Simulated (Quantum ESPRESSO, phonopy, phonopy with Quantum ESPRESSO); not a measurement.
# LiH (Fm-3m): a volume series of phonon spectra, part 2 of 2

Wanted: mode Grüneisen parameters of LiH and a free-energy fit over volumes.

Measurements to reproduce:
- heat capacity C_P per formula unit 28.1 J/mol/K and bulk modulus 33.7 GPa near room temperature (given in “High-Throughput Prediction of Finite-Temperature Properties using the Quasi-Harmonic Approximation”, 2016, arXiv:1603.06924)

Quantum ESPRESSO 7.5; DFT PBE, scalar-relativistic, plane waves, GBRV ultrasoft pseudopotentials.

So far. Step 13 (Ground state at this cell, V/V0 0.98): The run ends at a pressure of 0.76 GPa. Step 14 (Zone-centre response): The Born charges sum to zero within 0.0043 e; the rest is removed before use. Acoustic frequencies in this log differ from zero by the error of the sum rule, which ph.x does not impose.

The database entry behind the starting cell differs from later determinations by our own check (the deuteride, about 0.2 % short), so it need not match the best structure at ambient conditions.

## 16. Phonons, V/V0 0.98

This step: DFT PBE, scalar-relativistic, plane waves, GBRV ultrasoft pseudopotentials (phonopy with Quantum ESPRESSO 4.10.0 / 7.5).

It took 17 min on 4 threads of Arm Neoverse V2, shared host.

No mode is imaginary beyond numerical noise along the path. The highest zone-centre mode (no LO–TO term) moved by +3.5 % for a volume change of -2.0 %.

The time given is that of the 2 pw.x runs on displaced cells behind this step, not all of which are shown.

## 17. Ground state at this cell, V/V0 1.04

This step: DFT PBE, scalar-relativistic, plane waves, GBRV ultrasoft pseudopotentials (Quantum ESPRESSO 7.5).

System of this step: LiH. It takes space group Fm-3m (No. 225, cubic). The conventional cell has a = 4.060 Å, b = 4.060 Å, c = 4.060 Å, α = 90.00°, β = 90.00°, γ = 90.00°. Nearest to Li lie 6 H at 2.03 Å. H has 6 Li at 2.03 Å nearest. Farther neighbours are not listed.

The input, scf.in:

```
 &control
    calculation='scf',
    prefix='x',
    outdir='./tmp',
    pseudo_dir='./pseudo',
    tprnfor=.true.,
    tstress=.true.,
 /
 &system
    ibrav=0,
    nat=2,
    ntyp=2,
    ecutwfc=45.0,
    ecutrho=270.0,
    occupations='fixed',
    nbnd=4,
 /
 &electrons
    conv_thr=1.0d-12,
    mixing_beta=0.7,
    electron_maxstep=100,
 /
ATOMIC_SPECIES
 Li      6.9400  Li.upf
 H       1.0080  H.upf
CELL_PARAMETERS angstrom
     0.000000000    2.029805632    2.029805632
     2.029805632    0.000000000    2.029805632
     2.029805632    2.029805632    0.000000000
ATOMIC_POSITIONS crystal
 Li     0.000000000   0.000000000   0.000000000
 H      0.500000000   0.500000000   0.500000000
K_POINTS automatic
 12 12 12 0 0 0
```

Run with:

```console
OMP_NUM_THREADS=1 mpirun -n 4 pw.x -nk 4 -in scf.in > scf.out
```

The job ended after 1.4 s (4 MPI ranks; 5.3 s of CPU time).

The run ends at a pressure of -1.33 GPa.

## 18. Zone-centre response

The input, ph.in:

```
phonons
 &inputph
    prefix='x',
    outdir='./tmp',
    fildyn='x.dyn',
    tr2_ph=1.0d-18,
    epsil=.true.,
 /
0.000000000 0.000000000 0.000000000
```

scf.in is that of step 17.

Run with:

```console
OMP_NUM_THREADS=1 mpirun -n 4 ph.x -nk 4 -in ph.in > ph.out
```

The job ended after 8.3 s (4 MPI ranks; 33 s of CPU time).

The Born charges sum to zero within 0.0040 e; the rest is removed before use. Acoustic frequencies in this log differ from zero by the error of the sum rule, which ph.x does not impose.

## 19. A displaced supercell

System of this step: LiH. The cell holds 128 atoms: 64 Li and 64 H. Its edges and angles: a = 11.482 Å, b = 11.482 Å, c = 11.482 Å, α = 60.0°, β = 60.0°, γ = 60.0°. It derives from LiH, repeated 4×4×4.

The input, disp-00001.in:

```
 &control
    calculation='scf',
    prefix='x',
    outdir='./tmp',
    pseudo_dir='./pseudo',
    tprnfor=.true.,
    disk_io='none',
 /
 &system
    ibrav=0,
    nat=128,
    ntyp=2,
    ecutwfc=45.0,
    ecutrho=270.0,
    occupations='fixed',
    nbnd=130,
 /
 &electrons
    conv_thr=1.0d-11,
    mixing_beta=0.7,
    electron_maxstep=100,
 /
ATOMIC_SPECIES
 Li      6.9400  Li.upf
 H       1.0080  H.upf
CELL_PARAMETERS angstrom
     0.000000000    8.119222529    8.119222529
     8.119222529    0.000000000    8.119222529
     8.119222529    8.119222529    0.000000000
ATOMIC_POSITIONS crystal
 Li     0.001741809   0.000000000   0.000000000
 Li     0.250000000   0.000000000   0.000000000
 Li     0.500000000   0.000000000   0.000000000
 Li     0.750000000   0.000000000   0.000000000
 Li     0.000000000   0.250000000   0.000000000
 Li     0.250000000   0.250000000   0.000000000
 Li     0.500000000   0.250000000   0.000000000
 Li     0.750000000   0.250000000   0.000000000
 Li     0.000000000   0.500000000   0.000000000
 Li     0.250000000   0.500000000   0.000000000
 Li     0.500000000   0.500000000   0.000000000
 Li     0.750000000   0.500000000   0.000000000
 Li     0.000000000   0.750000000   0.000000000
 Li     0.250000000   0.750000000   0.000000000
 Li     0.500000000   0.750000000   0.000000000
 Li     0.750000000   0.750000000   0.000000000
 Li     0.000000000   0.000000000   0.250000000
 Li     0.250000000   0.000000000   0.250000000
 Li     0.500000000   0.000000000   0.250000000
 Li     0.750000000   0.000000000   0.250000000
 Li     0.000000000   0.250000000   0.250000000
 Li     0.250000000   0.250000000   0.250000000
 Li     0.500000000   0.250000000   0.250000000
 Li     0.750000000   0.250000000   0.250000000
 Li     0.000000000   0.500000000   0.250000000
 Li     0.250000000   0.500000000   0.250000000
 Li     0.500000000   0.500000000   0.250000000
 Li     0.750000000   0.500000000   0.250000000
 Li     0.000000000   0.750000000   0.250000000
 Li     0.250000000   0.750000000   0.250000000
[... 92 atom lines left out ...]
 H      0.625000000   0.625000000   0.875000000
 H      0.875000000   0.625000000   0.875000000
 H      0.125000000   0.875000000   0.875000000
 H      0.375000000   0.875000000   0.875000000
 H      0.625000000   0.875000000   0.875000000
 H      0.875000000   0.875000000   0.875000000
K_POINTS automatic
 2 2 2 0 0 0
```

Run with:

```console
OMP_NUM_THREADS=1 mpirun -n 2 pw.x -nk 2 -in disp-00001.in > disp-00001.out
```

The job ended after 16 min (2 MPI ranks).

## 20. Phonons, V/V0 1.04

This step: DFT PBE, scalar-relativistic, plane waves, GBRV ultrasoft pseudopotentials (phonopy with Quantum ESPRESSO 4.10.0 / 7.5).

The job ended after 16 min (4 threads; 64 min of CPU time).

No mode is imaginary beyond numerical noise along the path. The highest zone-centre mode (no LO–TO term) moved by -6.7 % for a volume change of +4.0 %.

The time given is that of the 2 pw.x runs on displaced cells behind this step, not all of which are shown.

## 21. Ground state at this cell, V/V0 1.06

This step: DFT PBE, scalar-relativistic, plane waves, GBRV ultrasoft pseudopotentials (Quantum ESPRESSO 7.5).

System of this step: LiH. Symmetry: Fm-3m, No. 225, cubic system. Conventional cell: a = 4.085 Å, b = 4.085 Å, c = 4.085 Å, α = 90.00°, β = 90.00°, γ = 90.00°. Li has 6 H at 2.04 Å nearest. H has 6 Li at 2.04 Å nearest. Farther neighbours are not listed.

Changes to scf.in since step 18:

```diff
@@ -26,5 +26,5 @@
 CELL_PARAMETERS angstrom
-     0.000000000    2.029805632    2.029805632
-     2.029805632    0.000000000    2.029805632
-     2.029805632    2.029805632    0.000000000
+     0.000000000    2.042734679    2.042734679
+     2.042734679    0.000000000    2.042734679
+     2.042734679    2.042734679    0.000000000
 ATOMIC_POSITIONS crystal
```

Run with:

```console
OMP_NUM_THREADS=1 mpirun -n 4 pw.x -nk 4 -in scf.in > scf.out
```

Wall time 1.3 s (4 MPI ranks); 5.1 s of CPU time.

The run ends at a pressure of -1.92 GPa.

## 22. Zone-centre response

ph.in is that of step 18.

scf.in is that of step 21.

Run with:

```console
OMP_NUM_THREADS=1 mpirun -n 4 ph.x -nk 4 -in ph.in > ph.out
```

The job ended after 8.4 s (4 MPI ranks; 33 s of CPU time).

The Born charges sum to zero within 0.0040 e; the rest is removed before use. Acoustic frequencies in this log differ from zero by the error of the sum rule, which ph.x does not impose.

## 23. A displaced supercell

System of this step: LiH. The cell holds 128 atoms: 64 Li and 64 H. Its edges and angles: a = 11.555 Å, b = 11.555 Å, c = 11.555 Å, α = 60.0°, β = 60.0°, γ = 60.0°. It derives from LiH, repeated 4×4×4.

Changes to disp-00001.in since step 19:

```diff
@@ -26,7 +26,7 @@
 CELL_PARAMETERS angstrom
-     0.000000000    8.119222529    8.119222529
-     8.119222529    0.000000000    8.119222529
-     8.119222529    8.119222529    0.000000000
+     0.000000000    8.170938716    8.170938716
+     8.170938716    0.000000000    8.170938716
+     8.170938716    8.170938716    0.000000000
 ATOMIC_POSITIONS crystal
- Li     0.001741809   0.000000000   0.000000000
+ Li     0.001730785   0.000000000   0.000000000
  Li     0.250000000   0.000000000   0.000000000
```

Run with:

```console
OMP_NUM_THREADS=1 mpirun -n 2 pw.x -nk 2 -in disp-00001.in > disp-00001.out
```

Elapsed: 16 min, on 2 MPI ranks.

## 24. Lattice dynamics at this volume, V/V0 1.06

This step: DFT PBE, scalar-relativistic, plane waves, GBRV ultrasoft pseudopotentials (phonopy with Quantum ESPRESSO 4.10.0 / 7.5).

It took 17 min on 4 threads; 67 min of CPU time.

No mode is imaginary beyond numerical noise along the path. The highest zone-centre mode (no LO–TO term) moved by -10.0 % for a volume change of +6.0 %.

The time given is that of the 2 pw.x runs on displaced cells behind this step, not all of which are shown.

## 25. Self-consistent run, V/V0 1.085

This step: DFT PBE, scalar-relativistic, plane waves, GBRV ultrasoft pseudopotentials (Quantum ESPRESSO 7.5).

System of this step: LiH. It takes space group Fm-3m (No. 225, cubic). The conventional cell has a = 4.117 Å, b = 4.117 Å, c = 4.117 Å, α = 90.00°, β = 90.00°, γ = 90.00°. Nearest to Li lie 6 H at 2.06 Å. H has 6 Li at 2.06 Å nearest. Farther neighbours are not listed.

Changes to scf.in since step 22:

```diff
@@ -26,5 +26,5 @@
 CELL_PARAMETERS angstrom
-     0.000000000    2.042734679    2.042734679
-     2.042734679    0.000000000    2.042734679
-     2.042734679    2.042734679    0.000000000
+     0.000000000    2.058669291    2.058669291
+     2.058669291    0.000000000    2.058669291
+     2.058669291    2.058669291    0.000000000
 ATOMIC_POSITIONS crystal
```

Run with:

```console
OMP_NUM_THREADS=1 mpirun -n 4 pw.x -nk 4 -in scf.in > scf.out
```

It took 1.4 s on 4 MPI ranks; 5.3 s of CPU time.

The run ends at a pressure of -2.58 GPa.

## 26. Zone-centre response

ph.in is that of step 22.

scf.in is that of step 25.

Run with:

```console
OMP_NUM_THREADS=1 mpirun -n 4 ph.x -nk 4 -in ph.in > ph.out
```

Wall time 8.3 s (4 MPI ranks).

ε∞:

```
4.25 0.00 0.00
0.00 4.25 0.00
0.00 0.00 4.25
```

The Born charges sum to zero within 0.0039 e; the rest is removed before use. Acoustic frequencies in this log differ from zero by the error of the sum rule, which ph.x does not impose.

## 27. A displaced supercell

System of this step: LiH. The cell holds 128 atoms: 64 Li and 64 H. Cell: a = 11.646 Å, b = 11.646 Å, c = 11.646 Å, α = 60.0°, β = 60.0°, γ = 60.0°. It derives from LiH, repeated 4×4×4.

Changes to disp-00001.in since step 23:

```diff
@@ -26,7 +26,7 @@
 CELL_PARAMETERS angstrom
-     0.000000000    8.170938716    8.170938716
-     8.170938716    0.000000000    8.170938716
-     8.170938716    8.170938716    0.000000000
+     0.000000000    8.234677163    8.234677163
+     8.234677163    0.000000000    8.234677163
+     8.234677163    8.234677163    0.000000000
 ATOMIC_POSITIONS crystal
- Li     0.001730785   0.000000000   0.000000000
+ Li     0.001717388   0.000000000   0.000000000
  Li     0.250000000   0.000000000   0.000000000
```

Run with:

```console
OMP_NUM_THREADS=1 mpirun -n 2 pw.x -nk 2 -in disp-00001.in > disp-00001.out
```

The job ended after 16 min (2 MPI ranks).

## 28. Phonons, V/V0 1.085

This step: DFT PBE, scalar-relativistic, plane waves, GBRV ultrasoft pseudopotentials (phonopy with Quantum ESPRESSO 4.10.0 / 7.5).

Run time: 16 min. Hardware: 4 threads; 66 min of CPU time.

No mode is imaginary beyond numerical noise along the path. The highest zone-centre mode (no LO–TO term) moved by -14.0 % for a volume change of +8.5 %.

The time given is that of the 2 pw.x runs on displaced cells behind this step, not all of which are shown.

## 29. How the modes move with volume

This step: DFT PBE, scalar-relativistic, plane waves, GBRV ultrasoft pseudopotentials (phonopy 4.10.0).

Numbers from this step:

```
share of modes with a negative Grüneisen parameter : 0
```

Mean Grüneisen, by row:

```
T (K)  heat-capacity-weighted mean  root mean square
   50                        1.181             1.228
  100                        1.218             1.242
  200                        1.198             1.218
  300                        1.167             1.189
  500                        1.128             1.153
  800                        1.108             1.135
```

Table of mean mode Grueneisen parameter by wavenumber:

```
wavenumber (cm⁻¹)  mean mode Grueneisen parameter
               18                               -
               54                            0.82
               90                               1
              126                             1.2
              162                            1.17
              198                            1.19
              234                            1.23
              271                            1.28
              307                            1.22
              343                            1.22
              379                            1.22
              415                             1.2
              451                           0.996
              487                             0.9
              523                           0.813
              559                               -
              595                            1.66
              631                            1.57
              667                            1.48
              704                            1.37
              740                            1.27
              776                            1.17
              812                            1.07
              848                           0.984
              884                           0.904
              920                            0.85
              956                           0.787
              992                           0.747
             1028                             0.7
             1064                           0.659
```

Volume series, by row:

```
 V/V0  V (Å³/atom)  pressure (GPa)  E - E0 (meV/atom)  gap (eV)  zero-point energy (meV/atom)  lowest on the path (cm⁻¹)  highest at Gamma without the LO-TO term (cm⁻¹)
 0.98         7.88           0.757              0.379     2.969                         113.9                        0.1                                           604.7
    1        8.041               0                  0     2.984                         111.6                        0.1                                           584.3
 1.02        8.202          -0.695              0.349     2.998                         109.4                        0.1                                           564.4
 1.04        8.363          -1.332              1.366     3.012                         107.2                        0.1                                           544.9
 1.06        8.524          -1.917              2.996     3.024                         105.1                        0.1                                           525.8
1.085        8.725          -2.582              5.819     3.038                         102.5                        0.1                                           502.2
```

Table of optical frequency at Gamma without the LO-TO term, mode 4 by V/V0:

```
  V/V0  optical frequency at Gamma without the LO-TO term, mode 4 (cm⁻¹)
0.9800                                                               605
1.0000                                                               584
1.0200                                                               564
1.0400                                                               545
1.0600                                                               526
1.0850                                                               502
```

Grüneisen at points, by row:

```
point  branch  frequency (cm⁻¹)  mode Grüneisen parameter
    Γ       4             584.3                      1.72
    Γ       6              1078                      0.63
    X       1             313.7                      1.11
    X       3             413.9                      1.46
    X       4             819.3                      1.02
    X       6              1032                       0.7
    U       1               306                      1.27
    U       2             386.9                      1.03
    U       3             389.8                      1.41
    U       4             810.5                      1.07
    U       5             929.8                      0.86
    U       6             975.2                      0.76
    K       1               306                      1.27
    K       2             386.9                      1.03
    K       3             389.8                      1.41
    K       4             810.5                      1.07
    K       5             929.8                      0.86
    K       6             975.2                      0.76
    L       1             272.1                      1.37
    L       3             520.8                      0.77
    L       4               770                      1.23
    L       6              1065                      0.68
    W       1             347.9                      1.07
    W       2             372.2                      1.33
    W       4             870.2                      0.97
    W       5             933.2                      0.82
```

## 30. Quasi-harmonic fit by phonopy

Energy (each curve on its own zero) against volume; values in meV/atom:

```
volume (Å³/atom)  static  F at 0 K  F at 300 K  F at 600 K
           7.880    0.38         6         7.2        10.4
           8.041       0      3.32        4.08        6.07
           8.202    0.35      1.44        1.73        2.46
           8.363    1.37      0.28        0.09       -0.47
           8.524       3      -0.2        -0.9       -2.76
           8.725    5.82      0.06        -1.3       -4.83
```

Phonopy-qha, vinet fit of F(V) at each temperature; no electronic free energy. Qha vinet, by row:

```
T (K)  fitted volume (Å³/atom)  alpha_V (1e-6/K)  B_T (GPa)  C_P (J/mol-atom/K)  Grueneisen
   75                     8.57             15.52      31.92               1.769       1.432
  100                    8.575             29.92      31.79               3.553       1.373
  125                    8.583             44.81      31.59               5.378       1.363
  150                    8.594             58.81      31.33               7.093       1.357
  175                    8.608             71.79      31.03               8.694       1.349
  200                    8.625             83.92      30.69                10.2        1.34
```

Table of volume expansion coefficient, phonopy-qha, Vinet by temperature:

```
temperature (K)  volume expansion coefficient, phonopy-qha, Vinet (1e-6/K)
           75.0                                                       15.5
          100.0                                                       29.9
          125.0                                                       44.8
          150.0                                                       58.8
          175.0                                                       71.8
          200.0                                                       83.9
```

## 31. Results

```json
{"mean mode Grüneisen parameter at 300 K": "1.17"}
```

What this shows: From the first temperature shown only one computed volume lies above the fitted minimum, so the fit rests on its edge. The table stops at 200 K because beyond it the fitted volume comes within 1 % of the largest computed cell, where the fit loses its support. The heat-capacity-weighted Grüneisen parameter goes from 1.18 at 50 K to 1.11 at 800 K. Weighting γ by the density of states and each mode's heat capacity at 300 K, modes below 370 cm⁻¹ give about 58 % of the sum of γC that drives the expansion, those up to 730 cm⁻¹ 23 % and the rest 19 %. Among the labelled points γ is largest for branch 4 at Γ (584 cm⁻¹, 1.7) and smallest for branch 6 at Γ (1078 cm⁻¹, 0.63).

[Logs are printed without paths, hosts, clocks, repeated set-up lines and the standing remarks that a program may print on its own settings, such as how far it seeks lower states.]

[Hosts, paths, dates, database ids (printed as entryN), source tags and the programs' standing remarks are cut or masked in the printed files.]

[A step with changed settings may run another functional than the one named; its input shows which.]

[Pressures of single members of a volume series are the stress at the run's cutoff; with an incomplete basis they can lie off −dE/dV of the same runs, and they are not shown converged.]
